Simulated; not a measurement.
# Bilayer HfNCl in a field along the normal: induced dipole (PBEsol)

A gate puts a field across bilayer HfNCl. How large is the induced dipole, and what happens to the gap?

All values are computed: unnamed code, PBEsol, plane waves, no spin–orbit coupling; sawtooth field with a dipole correction, atoms held at their zero-field places, cell area 11 Å². The field is the one in the vacuum. Energy changes count from the zero-field run.

```
field (V/Å)  dipole (e·Å)  energy change (meV)  gap on the path (eV)
       0.05         0.042                 -1.1                  2.14
        0.1         0.084                 -4.2                  2.06
        0.2             ?                    ?                     ?
        0.3         0.253                -37.9                  1.69
        0.4         0.337                -67.5                  1.49
```

**Fit.** A least-squares line through the shown values, as rounded, is dipole = 0.000 + 0.843 × field (V/Å); it misses them by 0.000 e·Å at most. The fit misses the rows by 0.000 e·Å on average, and their plain mean by 0.116 e·Å, so the fit does better. The slope is the electronic polarisability of the cell, α = 0.843 e·Å²/V. It also sets the energy, −αF²/2 for a sheet without a dipole of its own: -67.4 meV at 0.4 V/Å. From the weakest to the strongest field the gap on the path changes by -0.65 eV, since the field shifts the levels of one sheet against the other.

**The withheld row.** The prediction is 0.000 + 0.843 × (0.2) = 0.169 e·Å. The run gave dipole 0.169 e·Å, energy change -16.9 meV, gap on the path 1.88 eV. The miss in dipole is +0.000 e·Å, within the scatter of the fitted rows. The mean of the shown rows would have missed by -0.010 e·Å.

Ions don't move, so the lattice part of the screening is missing; semilocal functionals overestimate polarisabilities somewhat.

Measured cost of this study's runs, whether or not they are used above (HfNCl, 12 atoms, cutoff 420 eV), all on 4 threads of Arm Neoverse V2, shared host:

| run | level | k-mesh | runs | wall time |
| --- | --- | --- | --- | --- |
| relaxation of atoms | PBEsol+D3(BJ) | 6×6×1 | 1 | 14 s |
| SCF, states at listed k-points and DOS | PBEsol | 12×12×1 | 1 | 24 s |
| SCF and bands | PBEsol | 12×12×1 | 5 | 64 to 65 s each |

[Logs are printed without paths, hosts, clocks, repeated set-up lines and the standing remarks that a program may print on its own settings, such as how far it seeks lower states.]
